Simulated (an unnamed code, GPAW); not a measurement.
# YF (model structure): what the settings do to the optical spectrum, part 2 of 2

How far do the settings move the optical read-outs of YF (model structure)? The cell was made here by substitution or stacking, whether or not such a phase is known. The cell is first relaxed with the unnamed code.

GPAW 26.7.0; DFT, RPBE, plane-wave PAW (GPAW data sets), scalar-relativistic, RPA, optical limit.

So far. Step 3 (Ground state): There are states at the Fermi level within the smearing, so the occupations stay smeared and the carriers get a Drude term. Step 6 (Tetrahedron sum): The strongest peak hardly moves (7.623 to 7.627 eV).

### Step 7. Carrier damping, 0.4 eV

The carriers' scattering rate is a typed number in the Drude term.

Input file df.py:

```python
from gpaw.response.df import DielectricFunction

df = DielectricFunction('full.gpw', frequencies={'type': 'nonlinear', 'domega0': 0.03, 'omega2': 8},
                        ecut=50,
                        eta=0.1,
                        nbands=63,
                        truncation='2D',
                        rate=0.4,
                        txt='df.txt')
for direction in ['x']:
    df.get_polarizability(xc='RPA', direction=direction, filename=f'df_{direction}.csv')
```

The run is started by

```console
OMP_NUM_THREADS=1 python df.py
```

Numbers of over 12 decimals in the logs are rounded to 6 here.

The program printed:

```text
Using integrator: PointIntegrator
NonLinearFrequencyDescriptor(from 0.000 to 61.537 eV, 491 points)
Nonperiodic BCs:  [False False  True]
Using integrator: PointIntegrator
NonLinearFrequencyDescriptor(from 0.000 to 61.537 eV, 491 points)
Nonperiodic BCs:  [False False  True]
Using integrator: PointIntegrator

Calculating chi0 body with:
    Ground state adapter containing:
    Number of spins: 1
    Number of kpoints: 576
    Number of irreducible kpoints: 61
    Number of completely occupied states: 16
    Number of partially occupied states: 19

[...]
Integral kind: spectral function wings

Calculating drude chi0 with:
    Number of frequency points:491
    Plasma frequency decay rate: 0.4 eV

    Ground state adapter containing:
    Number of spins: 1
    Number of kpoints: 576
    Number of irreducible kpoints: 61
    Number of completely occupied states: 16
    Number of partially occupied states: 19

Symmetries of q_c:
    Direct symmetries (Uq -> q): 12
    Indirect symmetries (TUq -> q): 0
In total 12 allowed symmetries.

61 groups of equivalent kpoints. 89.409722% reduction.

Integral kind: intraband
Plasma frequency:
[[1.27+0.j 0.  -0.j 0.  +0.j]
 [0.  -0.j 1.27+0.j 0.  -0.j]
 [0.  +0.j 0.  -0.j 0.01-0.j]]
```

Hardware: 1 thread of Arm Neoverse V2, shared host.

This step gave:

```
strongest absorbance peak : 7.623 eV
peak absorbance           : 7.810 %
```

The runs together. Absorbance of the free sheet against photon energy; read off at these points:

```tsv
photon energy (eV)	base run (%)	carrier damping, 0.4 eV (%)
0.50	1.14	-
1.00	0.461	-
1.50	1.38	1.88
2.00	2.62	2.91
2.39	5.88	6.07
2.50	5.20	5.38
3.00	4.22	4.35
3.43	5.50	5.60
3.50	5.38	5.47
4.00	4.89	4.97
4.50	4.93	4.99
5.00	3.79	3.83
5.50	4.20	4.24
6.00	4.45	4.49
6.50	7.05	7.08
7.00	6.97	6.99
7.50	7.20	7.22
7.61	7.78	7.80
8.00	5.97	5.99
8.50	6.79	6.80
8.58	7.18	7.20
9.00	4.86	4.88
9.50	4.96	4.97
10.00	6.36	6.37
10.38	7.61	7.62
10.50	7.32	7.33
11.00	4.77	4.78
11.50	4.98	4.99
12.00	4.35	4.36
12.50	2.67	2.68
13.00	2.08	2.09
13.50	2.18	2.19
14.00	2.86	2.87
14.50	2.94	2.95
15.00	2.75	2.76
15.50	2.23	2.23
16.00	2.34	2.34
```

The strongest peak stays at 7.62 eV.

### Step 8. Local-field cutoff, 15 eV

The size of the dielectric matrix is changed.

Input file df.py:

```python
from gpaw.response.df import DielectricFunction

df = DielectricFunction('full.gpw', frequencies={'type': 'nonlinear', 'domega0': 0.03, 'omega2': 8},
                        ecut=15,
                        eta=0.1,
                        nbands=63,
                        truncation='2D',
                        rate=0.03,
                        txt='df.txt')
for direction in ['z']:
    df.get_polarizability(xc='RPA', direction=direction, filename=f'df_{direction}.csv')
```

The run is started by

```console
OMP_NUM_THREADS=1 python df.py
```

The program printed:

```text
Using integrator: PointIntegrator
NonLinearFrequencyDescriptor(from 0.000 to 61.537 eV, 491 points)
Nonperiodic BCs:  [False False  True]
Using integrator: PointIntegrator
NonLinearFrequencyDescriptor(from 0.000 to 61.537 eV, 491 points)
Nonperiodic BCs:  [False False  True]
Using integrator: PointIntegrator

Calculating chi0 body with:
    Ground state adapter containing:
    Number of spins: 1
    Number of kpoints: 576
    Number of irreducible kpoints: 61
    Number of completely occupied states: 16
    Number of partially occupied states: 19

[...]
Integral kind: spectral function wings

Calculating drude chi0 with:
    Number of frequency points:491
    Plasma frequency decay rate: 0.03 eV

    Ground state adapter containing:
    Number of spins: 1
    Number of kpoints: 576
    Number of irreducible kpoints: 61
    Number of completely occupied states: 16
    Number of partially occupied states: 19

Symmetries of q_c:
    Direct symmetries (Uq -> q): 12
    Indirect symmetries (TUq -> q): 0
In total 12 allowed symmetries.

61 groups of equivalent kpoints. 89.409722% reduction.

Integral kind: intraband
Plasma frequency:
[[1.27+0.j 0.  -0.j 0.  +0.j]
 [0.  -0.j 1.27+0.j 0.  -0.j]
 [0.  +0.j 0.  -0.j 0.01-0.j]]
```

The local-field cutoff is low, so local fields may not be converged.

The Im polarisability per area has structure finer than the step of the table below, so its rows give means over 0.5 eV, whole bins alone (the curve runs from 0.305 to 16.0 eV). Peaks (eV: height): base run 5.71: 0.241, 13.86: 1.34; local-field cutoff, 15 eV 5.71: 0.254, 12.26: 0.665, 13.69: 1.31.

The runs together. Table of Im polarisability per area by photon energy; means over each step:

```tsv
photon energy (eV)	base run (Å)	local-field cutoff, 15 eV (Å)
1.0	0.00330	0.00330
1.5	0.00913	0.00903
2.0	0.0443	0.0425
2.5	0.0768	0.0752
3.0	0.0457	0.0408
3.5	0.0490	0.0467
4.0	0.0794	0.0740
4.5	0.0769	0.0731
5.0	0.0844	0.0829
5.5	0.172	0.178
6.0	0.143	0.144
6.5	0.152	0.154
7.0	0.171	0.168
7.5	0.0873	0.0878
8.0	0.0886	0.0936
8.5	0.149	0.160
9.0	0.196	0.190
9.5	0.207	0.196
10.0	0.186	0.191
10.5	0.250	0.255
11.0	0.332	0.347
11.5	0.487	0.518
12.0	0.463	0.540
12.5	0.432	0.589
13.0	0.457	0.544
13.5	0.683	1.00
14.0	1.08	0.679
14.5	0.790	0.502
15.0	0.621	0.331
15.5	0.543	0.289
```

### Step 9. The ladder

Missteps, static runs and runs along another axis are left out of this table.

The series side by side:

```tsv
no.	run	strongest absorbance peak (eV)
1	dielectric function, RPA	7.623
2	tetrahedron sum	7.627
3	carrier damping, 0.4 eV	7.623
```

### Step 10. Outcome

```json
{
 "strongest absorbance peak": "7.62 eV",
 "peak absorbance": "7.79 %"
}
```

In the base run the highest peak of the absorbance, the carriers’ rise at the lowest energies apart, is 7.8 % of normally incident light, at 7.62 eV (E ∥ x, up to 16 eV). The carriers' damping of 0.03 eV is typed, not computed; it shapes the response at the lowest energies. The sum runs over mesh points, so small or evenly spaced maxima can still be ripples of the mesh. The curves end at 16 eV, about where the summed bands run out. GPAW gives the polarisability directly, with the Coulomb interaction cut off across the sheet. In this version of GPAW the matrix elements of the optical limit are incomplete, which can lower ε − 1 by up to a tenth where first-row anions or d states rule, and shift it by more in d metals. GPAW's carrier term has the form −ωp²/(ω + i·rate)², which damps like twice the rate and fails at low energy, so the curves leave the lowest energies out.

[Machine, clock and banner lines and Python warnings are left out of the logs.]

[Logs are printed without paths, hosts, clocks, repeated set-up lines and the standing remarks that a program may print on its own settings, such as how far it seeks lower states.]

[Hosts, paths, dates, database ids (printed as entryN), source tags and the programs' standing remarks are cut or masked in the printed files.]
